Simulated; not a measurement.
## Si (P6/mmm, 1 atom in the cell): vibrational entropy S against temperature, fitted and tested on a withheld row

This is not the structure that Si takes at ambient pressure and room temperature (diamond type); it is a model or a phase of other conditions.

System: Si (P6/mmm, 1 atom in the cell), 1 Si in the cell. Cell as run: a = 2.608, b = 2.608, c = 2.472 Å, angles 90.0, 90.0, 120.0°, 1 atoms. From the study “Si (P6/mmm, 1 atom in the cell): from the cell to its phonons”.

Method: DFT LDA, scalar-relativistic, plane waves, PAW. Settings shared by all rows: cutoff 420 eV, 18×18×16 k-mesh, 6×6×4 q-mesh, Methfessel-Paxton occupations, smearing width 0.15 eV. The program's warnings: eigensolver not converged. A phonon run warned that its eigensolver left some bands unconverged in a pass. These are harmonic frequencies at zero temperature: anharmonic shifts, linewidths and thermal expansion are left out.

Harmonic thermodynamic functions per atom, from the density of states. Interpolated from a 6×6×4 q mesh.

Results; the value marked ? is withheld:

| temperature (K) | vibrational entropy S (J/mol-atom/K) |
| --- | --- |
| 0 | 0.00 |
| 50 | 1.17 |
| 100 | 6.24 |
| 200 | 17.56 |
| 300 | ? |
| 400 | 32.89 |
| 500 | 38.20 |
| 600 | 42.61 |
| 700 | 46.37 |
| 800 | 49.65 |
| 900 | 52.55 |
| 1000 | 55.15 |

Q: Choose a law, fit it, and give the withheld vibrational entropy S (temperature = 300 K).

**Law.** At high temperature the harmonic entropy is S = 3R [ln(T/θ₀) + 1] + b/T², with kθ₀ the geometric mean of ħω, so S − 3R ln T is a straight line in 1/T² (3R = 24.943 J/(mol K), T in K). Only rows from 300 K up are used. In symbols, S − 3R ln T = c0 + c1 (10⁴/T²), with vibrational entropy S in J/mol-atom/K.

**Fit.** Least squares on 7 rows: the means are 0.026951 for 10⁴/T² and -116.96 for S − 3R ln T; the sums about the means are Sxx = 0.00210642 and Sxy = 0.0238415. So c1 = Sxy/Sxx = 11.3185 and c0 = -116.96 − c1 × 0.026951 = -117.265.

| temperature (K) | 10⁴/T² | S − 3R ln T | computed | fit | computed − fit |
| --- | --- | --- | --- | --- | --- |
| 400 | 0.0625 | -116.5575 | 32.89 | 32.890 | 0.000 |
| 500 | 0.04 | -116.8135 | 38.20 | 38.201 | -0.001 |
| 600 | 0.027778 | -116.9512 | 42.61 | 42.611 | -0.001 |
| 700 | 0.020408 | -117.0362 | 46.37 | 46.372 | -0.002 |
| 800 | 0.015625 | -117.0869 | 49.65 | 49.649 | 0.001 |
| 900 | 0.012346 | -117.1249 | 52.55 | 52.550 | 0.000 |
| 1000 | 0.01 | -117.1529 | 55.15 | 55.151 | -0.001 |

The intercept is 3R (1 − ln θ₀), so θ₀ = exp(1 − c0/3R) = 299 K, or 208 cm⁻¹.

**Prediction.** At temperature = 300 K, 10⁴/T² = 0.11111, the fit gives S − 3R ln T = -116.0074, so the law predicts 26.264 J/mol-atom/K. The computed value is 26.25 J/mol-atom/K, 0.014 below the prediction (0.1 % of it). The row lies beyond the fitted rows, so this is an extrapolation.

The run (DFPT phonons, LDA, Si, 1 atom, k-mesh 18×18×16, cutoff 420 eV, q-mesh 6×6×4) took 88 s on 4 threads of Arm Neoverse V2, shared host.

[Hosts, paths, dates, database ids (printed as entryN), source tags and the programs' standing remarks are cut or masked in the printed files.]
